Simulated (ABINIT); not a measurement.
# Quasiparticle gap of PbS (R3m) in ABINIT

Aim: the G0W0 gap of PbS (R3m) on LDA, step by step.

Main program and level: ABINIT 10.8.3; LDA and many-body steps on it, plane waves.

## 1. Starting point

Symmetry: R3m, No. 160, trigonal system. The conventional cell has a = 4.225 Å, b = 4.225 Å, c = 10.356 Å, α = 90.00°, β = 90.00°, γ = 120.00°. Nearest to Pb lie 6 S at 2.96 to 3.02 Å. S has 6 Pb at 2.96 to 3.02 Å nearest. Farther neighbours and most contacts between anions are not listed.

The cell and positions are those that the Materials Project relaxed with its own functionals (PBE, PBE+U or r2SCAN), kept fixed. This is not the form that PbS usually takes at ambient conditions. Spin-orbit coupling is left out unless a step names it.

## 2. Ground state

This step: ABINIT 10.8.3; DFT, LDA, plane waves, norm-conserving pseudopotentials.

The ground-state density comes first.

Contents of run.abi:

```
acell 3*1.0 Angstrom
rprim 
  2.112661705785 1.219745804520 3.451916251808
  -2.112661705785 1.219745804520 3.451916251808
  0.000000000000 -2.439491609106 3.451916251784
ntypat 2
znucl 82 16
natom 2
typat 1 2
xred 
  0.980565780000 0.980565780000 0.980565780000
  0.475035550000 0.475035550000 0.475035550000
pp_dirpath "pseudos"
pseudos "Pb.upf, S.upf"
ecut 32
ngkpt 6 6 6
nshiftk 1
shiftk 0 0 0
kptopt 1
chksymbreak 0
nband 19
occopt 1
tolvrs 1e-10
nstep 60
prtwf 0
optforces 0
optstress 0
indata_prefix "in"
outdata_prefix "out"
tmpdata_prefix "tmp"
```

The run is started by

```console
$ OMP_NUM_THREADS=1 mpirun -n 8 abinit run.abi > log
```

Numbers of over 12 decimals in the logs are rounded to 6 here.

Log:

```text
.Version 10.8.3 of ABINIT. v10.8.2 released Aug 2026.

 Symmetries : space group R3 m (#160); Bravais hR (rhombohedral)
================================================================================
 Values of the parameters that define the memory need of the present run
     intxc =       0    ionmov =       0      iscf =       7    lmnmax =       6
     lnmax =       6     mgfft =      45  mpssoang =       3    mqgrid =    3001
     natom =       2  nloc_mem =       1    nspden =       1   nspinor =       1
    nsppol =       1      nsym =       6    n1xccc =    2501    ntypat =       2
    occopt =       1   xclevel =       1
-    mband =          19        mffmem =           1         mkmem =           4
       mpw =        3136          nfft =       91125          nkpt =          32
================================================================================
  Rough estimation (10% accuracy) of disk space for files :
================================================================================

--------------------------------------------------------------------------------
------------- Echo of variables that govern the present computation ------------
--------------------------------------------------------------------------------
 -outvars: echo values of preprocessed input variables --------
            acell      1.8897261259E+00  1.8897261259E+00  1.8897261259E+00 Bohr

      chksymbreak           0
             ecut      3.20000000E+01 Hartree
-          fftalg         312

              ixc       -1012
              kpt      0.00000000E+00  0.00000000E+00  0.00000000E+00
                       1.66666667E-01  0.00000000E+00  0.00000000E+00
                       3.33333333E-01  0.00000000E+00  0.00000000E+00
                       5.00000000E-01  0.00000000E+00  0.00000000E+00
                       1.66666667E-01  1.66666667E-01  0.00000000E+00
                       3.33333333E-01  1.66666667E-01  0.00000000E+00
                       5.00000000E-01  1.66666667E-01  0.00000000E+00
                      -3.33333333E-01  1.66666667E-01  0.00000000E+00
                      -1.66666667E-01  1.66666667E-01  0.00000000E+00
   [... 21 further rows ...]
                      -3.33333333E-01  5.00000000E-01  3.33333333E-01
                       5.00000000E-01  5.00000000E-01  5.00000000E-01
         kptrlatt        6    0    0      0    6    0      0    0    6
          kptrlen      4.79082242E+01
P           mkmem           4
            natom           2
            nband          19
            ngfft          45      45      45
             nkpt          32
            nstep          60
             nsym           6
           ntypat           2
              occ      2.000000  2.000000  2.000000  2.000000  2.000000  2.000000
                       2.000000  2.000000  2.000000  2.000000  2.000000  2.000000
                       2.000000  2.000000  0.000000  0.000000  0.000000  0.000000
                       0.000000
        optforces           0
        optstress           0
            prtwf           0
            rprim      2.1126617058E+00  1.2197458045E+00  3.4519162518E+00
[...]
spgroup         160

           tolvrs      1.00000000E-10

             xred      9.8056578000E-01  9.8056578000E-01  9.8056578000E-01
[...]
znucl       82.00000   16.00000

================================================================================

 chkinp: Checking input parameters for consistency.

================================================================================
== DATASET  1 ==================================================================
-   mpi_nproc: 8, omp_nthreads: 1 (-1 if OMP is not activated)

--- !DatasetInfo
iteration_state: {dtset: 1, }
dimensions: {natom: 2, nkpt: 32, mband: 19, nsppol: 1, nspinor: 1, nspden: 1, mpw: 3136, }
cutoff_energies: {ecut:  32.0, pawecutdg:  -1.0, }
electrons: {nelect:   2.80000000E+01, charge:   0.00000000E+00, occopt:   1.00000000E+00, tsmear:   1.00000000E-02, }

 Real(R)+Recip(G) space primitive vectors, cartesian coordinates (Bohr,Bohr^-1):
 R(1)=  3.9923520  2.3049855  6.5231763  G(1)=  0.1252395  0.0723070  0.0510999
 R(2)= -3.9923520  2.3049855  6.5231763  G(2)= -0.1252395  0.0723070  0.0510999
 R(3)=  0.0000000 -4.6099710  6.5231763  G(3)=  0.0000000 -0.1446141  0.0510999
 Unit cell volume ucvol=  3.6016988E+02 bohr^3
 Angles (23,13,12)=  5.99750259E+01  5.99750259E+01  5.99750259E+01 degrees

 getcut: wavevector=  0.0000  0.0000  0.0000  ngfft=  45  45  45
         ecut(hartree)=     32.000   => boxcut(ratio)=   2.16317

--- Pseudopotential description ------------------------------------------------
- Pb Generated using ONCVPSP code by D. R. Hamann
- 82.00000  22.00000  180309                  znucl, zion, pspdat
12 -1012 2 -1 1638                            pspcod,pspxc,lmax,lloc,mmax
     nproj     2     2     2
  pspatm : epsatm=   27.30978712
         --- l  ekb(1:nproj) -->
[...]
pspatm: atomic psp has been read  and splines computed

- S Generated using ONCVPSP code by D. R. Hamann
- 16.00000   6.00000  180309                  znucl, zion, pspdat
12 -1012 2 -1 1132                            pspcod,pspxc,lmax,lloc,mmax
     nproj     2     2     2
  pspatm : epsatm=    8.64647033
         --- l  ekb(1:nproj) -->
[...]
pspatm: atomic psp has been read  and splines computed

   1.00677521E+03                                ecore*ucvol(ha*bohr**3)
--------------------------------------------------------------------------------

_setup2: Arith. and geom. avg. npw (full set) are    3112.681    3112.658

================================================================================

--- !BeginCycle
iteration_state: {dtset: 1, }
solver: {iscf: 7, nstep: 60, nline: 4, wfoptalg: 0, }
tolerances: {tolvrs: 1.00E-10, }

     iter   Etot(hartree)      deltaE(h)  residm     vres2
 ETOT  1  -220.66236600261    -2.207E+02 1.067E-01 2.529E+02
 ETOT  2  -220.79484325081    -1.325E-01 1.755E-02 7.914E+01
 ETOT  3  -220.80636589339    -1.152E-02 4.765E-03 5.572E-01
 ETOT  4  -220.80639863197    -3.274E-05 3.176E-03 1.220E-01
 ETOT  5  -220.80642097831    -2.235E-05 1.605E-03 2.351E-03
 ETOT  6  -220.80642150466    -5.264E-07 9.001E-04 8.564E-05
 ETOT  7  -220.80642151456    -9.904E-09 4.759E-04 1.096E-05
 ETOT  8  -220.80642151640    -1.840E-09 2.284E-04 1.542E-07
 ETOT  9  -220.80642151642    -1.950E-11 1.101E-04 1.350E-08
 ETOT 10  -220.80642151642    -2.558E-13 1.205E-04 9.614E-11

 At SCF step   10       vres2   =  9.61E-11 < tolvrs=  1.00E-10 =>converged.

--- !ResultsGS
iteration_state: {dtset: 1, }
comment   : Summary of ground state results
lattice_vectors:
- [  3.9923520,   2.3049855,   6.5231763, ]
- [ -3.9923520,   2.3049855,   6.5231763, ]
- [  0.0000000,  -4.6099710,   6.5231763, ]
lattice_lengths: [   7.98772,    7.98772,    7.98772, ]
lattice_angles: [ 59.975,  59.975,  59.975, ] # degrees, (23, 13, 12)
lattice_volume:   3.6016988E+02
convergence: {deltae: -2.558E-13, res2:  9.614E-11, residm:  1.205E-04, diffor:  0.000E+00, }
etotal    :  -2.20806422E+02
entropy   :   0.00000000E+00
fermie    :   2.36618402E-01
cartesian_stress_tensor: null
pressure_GPa: null
xred      :
- [  9.8057E-01,   9.8057E-01,   9.8057E-01, Pb]
- [  4.7504E-01,   4.7504E-01,   4.7504E-01,  S]
cartesian_forces: null
force_length_stats: {min: null, max: null, mean: null, }

 Integrated electronic density in atomic spheres:
 ------------------------------------------------
 Atom  Sphere_radius  Integrated_density
    1        2.00000         17.99269591
    2        2.00000          3.83133527
================================================================================

 ----iterations are completed or convergence reached----

 Mean square residual over all n,k,spin=   65.282E-08; max=  12.055E-05
 reduced coordinates (array xred) for    2 atoms
       0.980565780000      0.980565780000      0.980565780000
       0.475035550000      0.475035550000      0.475035550000
 rms dE/dt=  0.0000E+00; max dE/dt=  0.0000E+00; dE/dt below (all hartree)
    1       0.000000000000      0.000000000000      0.000000000000
    2       0.000000000000      0.000000000000      0.000000000000

 cartesian coordinates (angstrom) at end:
    1     -0.000000    -6.472e-11    10.154493
    2      0.000000    -3.135e-11     4.919349
 length scales=  1.889726125908  1.889726125908  1.889726125908 bohr
              =  1.000000000000  1.000000000000  1.000000000000 angstroms
 prteigrs : about to open file out_EIG
 Fermi (or HOMO) energy (hartree) =   0.23662   Average Vxc (hartree)=  -0.37679
 Eigenvalues (hartree) for nkpt=  32  k points:
 kpt#   1, nband= 19, wtk=  0.00463, kpt=  0.0000  0.0000  0.0000 (reduced coord)
  -4.89718   -2.74943   -2.74943   -2.74943   -0.37509   -0.37509   -0.37509   -0.37478
  -0.37478   -0.25324    0.01172    0.16330    0.16330    0.16343    0.42096    0.42185
   0.42185    0.48477    0.48512
 prteigrs : prtvol=0 or 1, do not print more k-points.

--- !EnergyTerms
iteration_state     : {dtset: 1, }
comment             : Components of total free energy in Hartree
kinetic             :  6.26708288827933E+01
hartree             :  6.52524641291294E+01
xc                  : -3.68373935874493E+01
Ewald energy        : -1.18273651602398E+02
psp_core            :  2.79527870815914E+00
local_psp           : -2.11416245464471E+02
non_local_psp       :  1.50022974178127E+01
total_energy        : -2.20806421516423E+02
total_energy_eV     : -6.00844882147629E+03
band_energy         : -2.96790941667836E+01

== END DATASET(S) ==============================================================
================================================================================

 -outvars: echo values of variables after computation  --------
           etotal     -2.2080642152E+02
            nband          19
             nkpt          32
          spgroup         160
 [... the other variables as echoed above ...]

 Calculation completed.
```

It took 21 s on 8 MPI ranks of Arm Neoverse N1, shared host; peak memory 0.61 GiB.

Numbers from this step:

- total energy: -6008.4488 eV
- gap: 0.3282 eV
- k of the valence top: 0.5, 0, 0
- k of the conduction bottom: 0.5, 0, 0
- least direct gap: 0.3282 eV

The gap is direct, at (0.500, 0.000, 0.000).

(Continued in part 2 of 3.)

[Paths, hosts, dates, memory and timing lines, banners, echoed tables and standing remarks are left out of the program output.]

[Logs are printed without paths, hosts, clocks, repeated set-up lines and the standing remarks that a program may print on its own settings, such as how far it seeks lower states.]

[Runs of the session that timed out or met a known fault of the program may be left out.]

[Hosts, paths, dates, database ids (printed as entryN), source tags and the programs' standing remarks are cut or masked in the printed files.]

[G0W0 gaps are taken among the corrected bands and points alone; a level outside them can change the order at an edge.]

[Where the unnamed code stands beside ABINIT at settings called matched, ABINIT's density can come from a denser mesh and the files from another edition; pairs whose starting gaps differed by over 0.03 eV were left out, so agreement reads better than it is.]
